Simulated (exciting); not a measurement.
# Electron–core-hole interaction in the Zr L₃ spectrum of ZrO2 (Cubic zirconia), part 2 of 2

Aim: the Zr L₃ absorption edge of ZrO2 (Cubic zirconia) with the electron–hole interaction treated explicitly, and what each term of the kernel does.

exciting sodium; X-ray absorption, core-level Bethe-Salpeter equation, exchange and statically screened direct term, Tamm-Dancoff, all-electron LAPW+lo PBE.

So far. Step 5 (Independent particles): Maxima (height): 0.9 eV (0.58), 4.1 eV (0.62) and 17.5 eV (0.14). Against the singlet run the r.m.s. difference is 105 %. Moving the earlier curve by +4.7 eV leaves 31 %. The highest maximum lies at 4.1 eV (0.62), against -1.1 eV (1.00). Step 6 (Exchange alone): Maxima (height): 0.9 eV (0.58), 4.1 eV (0.62) and 17.5 eV (0.14). The spectrum is that of the independent-particle run within 1 %.

The database entry behind the starting cell differs from later determinations by our own check (about 0.5 % short), so it need not match the best structure at ambient conditions.

## (8) Coarser mesh

Changed against the first singlet run: k mesh from 4×4×4 to 2×2×2.

input.xml

```
<input>
  <title>ZrO2</title>
  <structure speciespath="." autormt="false" epslat="1.0e-5">
    <crystal>
      <basevect>0.0000000000 4.7904557250 4.7904557250</basevect>
      <basevect>4.7904557250 0.0000000000 4.7904557250</basevect>
      <basevect>4.7904557250 4.7904557250 0.0000000000</basevect>
    </crystal>
    <species speciesfile="Zr.xml" rmt="2.240">
      <atom coord="0.0000000000 0.0000000000 0.0000000000"/>
    </species>
    <species speciesfile="O.xml" rmt="1.784">
      <atom coord="0.7500000000 0.7500000000 0.7500000000"/>
      <atom coord="0.2500000000 0.2500000000 0.2500000000"/>
    </species>
  </structure>
  <groundstate do="skip" xctype="GGA_PBE" ngridk="5 5 5" rgkmax="7" gmaxvr="14" nempty="8" swidth="0.001" maxscl="100" epsengy="1e-5"/>
  <xs xstype="BSE" ngridk="2 2 2" ngridq="2 2 2" vkloff="0.097 0.273 0.493" rgkmax="7" nempty="23" gqmax="3" lmaxapwwf="5" lmaxemat="3" broad="0.02903" tevout="true">
    <energywindow intv="79.329 80.946" points="439"/>
    <screening screentype="full" nempty="39"/>
    <BSE xas="true" xasspecies="1" xasatom="1" xasedge="L3" bsetype="singlet" nstlxas="1 19"/>
    <qpointset>
      <qpoint>0 0 0</qpoint>
    </qpointset>
    <plan>
      <doonly task="xsgeneigvec"/>
      <doonly task="writepmatxs"/>
      <doonly task="scrgeneigvec"/>
      <doonly task="scrwritepmat"/>
      <doonly task="screen"/>
      <doonly task="scrcoulint"/>
    </plan>
  </xs>
</input>
```

input.xml for the exchange start (cutoff and plan only)

```
  gqmax="2"
  <plan>
    <doonly task="exccoulint"/>
  </plan>
```

input.xml for the last start (plan only)

```
  <plan>
    <doonly task="bse"/>
  </plan>
```

Launch:

```console
> OMP_NUM_THREADS=1 mpirun -n 4 exciting
> OMP_NUM_THREADS=1 mpirun -n 4 exciting
> OMP_NUM_THREADS=4 exciting
```

Numbers of over 12 decimals in the logs are rounded to 6 here.

The log of the run:

```text
| EXCITING SODIUM started for task xsgeneigvec ( 301)                          =
One-shot GS runs for BSE calculations
One-shot GS runs for k+qmt/2 grids
Info(xsgeneigvec): Generating eigenvectors for Q-point      1
Info(xsgeneigvec): Generation of eigenvectors finished
| EXCITING SODIUM started for task writepmatxs ( 320)                          =
Info(writepmatxs): Momentum matrix elements finished
| EXCITING SODIUM started for task scrgeneigvec ( 401)                         =
One-shot GS runs for BSE calculations
One-shot GS runs for k+qmt/2 grids
[...]
Info(setup_bse_block): Setting up RR part of hamiltonian
Info(setup_bse_block): Singlet spin state
Info(bse): Diagonalizing RR Hamiltonian (TDA)
Info(bse): Invoking Lapack routine ZHEEVR
       608 eigen solutions found in the interval:
         i1=       1 i2=     608
Info(bse): Writing excition energies and oscillator strengths to text file.
Info(makespectrum_dist): Making spectrum using formula for coupling with time reversed AR basis.
Info(makespectrum_dist): Using formalism for vanishing momentum transfer.
Info(writederived): Writing quantities derived from the macroscopic dielectric function.
Info(bselauncher): Spectrum finished for iqmt=  1
Info(bselauncher): All done for BSE type singlet
```

It took 38 s on 4 MPI ranks of Arm Neoverse V1, shared host.

These settings are cheaper. Against the singlet run the r.m.s. difference is 4 %. The highest maximum lies at -1.1 eV (0.96), against -1.1 eV (1.00). The lowest bare transition of this run lies at 0.42 eV, against 0.13. A coarse mesh samples few band energies, and it inflates the long-range part of the attraction.

| E (eV) | first run | this run |
| --- | --- | --- |
| -9.0 | 0.02 | 0.02 |
| -8.0 | 0.03 | 0.03 |
| -7.0 | 0.05 | 0.05 |
| -6.0 | 0.08 | 0.08 |
| -5.0 | 0.17 | 0.17 |
| -4.0 | 0.50 | 0.48 |
| -3.0 | 0.69 | 0.71 |
| -2.0 | 0.58 | 0.58 |
| -1.0 | 0.98 | 0.95 |
| 0.0 | 0.46 | 0.49 |
| 1.0 | 0.24 | 0.25 |
| 2.0 | 0.12 | 0.13 |
| 3.0 | 0.10 | 0.10 |
| 4.0 | 0.08 | 0.07 |
| 5.0 | 0.05 | 0.05 |
| 6.0 | 0.05 | 0.05 |
| 7.0 | 0.05 | 0.05 |
| 8.0 | 0.05 | 0.05 |
| 9.0 | 0.05 | 0.05 |
| 10.0 | 0.04 | 0.04 |
| 11.0 | 0.04 | 0.04 |
| 12.0 | 0.04 | 0.04 |
| 13.0 | 0.05 | 0.05 |
| 14.0 | 0.07 | 0.08 |
| 15.0 | 0.09 | 0.09 |
| 16.0 | 0.09 | 0.09 |
| 17.0 | 0.07 | 0.07 |
| 18.0 | 0.05 | 0.06 |
| 19.0 | 0.05 | 0.05 |
| 20.0 | 0.05 | 0.05 |
| 21.0 | 0.05 | 0.05 |
| 22.0 | 0.06 | 0.06 |
| 23.0 | 0.06 | 0.06 |
| 24.0 | 0.06 | 0.05 |

## (9) The levels of theory side by side

```csv
level,curve passes 0.15 (eV),highest maximum (eV),its height
IP,-0.7,4.1,0.62
RPA,-0.7,4.1,0.62
singlet,-5.1,-1.1,1.00
```

| E (eV) | IP | RPA | singlet |
| --- | --- | --- | --- |
| -9.0 | 0.01 | 0.01 | 0.02 |
| -8.0 | 0.01 | 0.01 | 0.03 |
| -7.0 | 0.01 | 0.01 | 0.05 |
| -6.0 | 0.01 | 0.01 | 0.08 |
| -5.0 | 0.02 | 0.02 | 0.17 |
| -4.0 | 0.03 | 0.03 | 0.50 |
| -3.0 | 0.04 | 0.04 | 0.69 |
| -2.0 | 0.06 | 0.06 | 0.58 |
| -1.0 | 0.12 | 0.12 | 0.98 |
| 0.0 | 0.31 | 0.31 | 0.46 |
| 1.0 | 0.58 | 0.58 | 0.24 |
| 2.0 | 0.39 | 0.39 | 0.12 |
| 3.0 | 0.54 | 0.54 | 0.10 |
| 4.0 | 0.62 | 0.62 | 0.08 |
| 5.0 | 0.51 | 0.52 | 0.05 |
| 6.0 | 0.28 | 0.28 | 0.05 |
| 7.0 | 0.15 | 0.16 | 0.05 |
| 8.0 | 0.11 | 0.11 | 0.05 |
| 9.0 | 0.08 | 0.08 | 0.05 |
| 10.0 | 0.06 | 0.06 | 0.04 |
| 11.0 | 0.07 | 0.07 | 0.04 |
| 12.0 | 0.06 | 0.06 | 0.04 |
| 13.0 | 0.06 | 0.06 | 0.05 |
| 14.0 | 0.06 | 0.06 | 0.07 |
| 15.0 | 0.07 | 0.07 | 0.09 |
| 16.0 | 0.09 | 0.09 | 0.09 |
| 17.0 | 0.13 | 0.13 | 0.07 |
| 18.0 | 0.12 | 0.12 | 0.05 |
| 19.0 | 0.10 | 0.10 | 0.05 |
| 20.0 | 0.09 | 0.09 | 0.05 |
| 21.0 | 0.07 | 0.07 | 0.05 |
| 22.0 | 0.07 | 0.07 | 0.06 |
| 23.0 | 0.08 | 0.08 | 0.06 |
| 24.0 | 0.09 | 0.09 | 0.06 |

## (10) Results

| Property | Result |
| --- | --- |
| absorber and edge | Zr L₃, atom 1 |
| surroundings | 8 O at 2.20 Å (cubic, site symmetry m-3m) |
| first bright state | -3.41 eV from the Kohn–Sham onset, on this mesh |
| highest maximum | -1.1 eV |
| cost of the BSE run | 5.7 min on 4 MPI ranks of Arm Neoverse V1, shared host; the last task ran on as many threads |

Is a core exciton bound? Yes on this mesh: the first bright state (over 5 % of the brightest) lies at -3.41 eV from the Kohn–Sham onset and at -3.54 eV from the lowest bare transition of its own mesh. Exchange alone changes the independent-particle spectrum by 0.1 % r.m.s. Binding energies aren't converged on 64 k points, and fine structure above the first lines is partly noise of the mesh. The kernel cutoff is low for a compact core orbital, so the effect of exchange is a lower bound. The zero comes from the unshifted 5×5×5 ground-state mesh; it is exact only where the band minimum lies on that mesh. The conduction states carry no spin here, so the exchange coupling to the spinor core hole is only partly held. This core level is treated alone, with no coupling to its spin–orbit partner. The Kohn–Sham onset, 2171 eV, is no photon energy (tabulated edge of the element: 2223 eV): the scale needs a rigid shift. No quasiparticle correction widens the gap or stretches the bands. Vibrations and energy-dependent lifetimes are left out. The structure is a published determination, not relaxed.

[Banner, clock and machine lines of the logs are left out without a mark of their own.]

[Logs are printed without paths, hosts, clocks, repeated set-up lines and the standing remarks that a program may print on its own settings, such as how far it seeks lower states.]

[Hosts, paths, dates, database ids (printed as entryN), source tags and the programs' standing remarks are cut or masked in the printed files.]
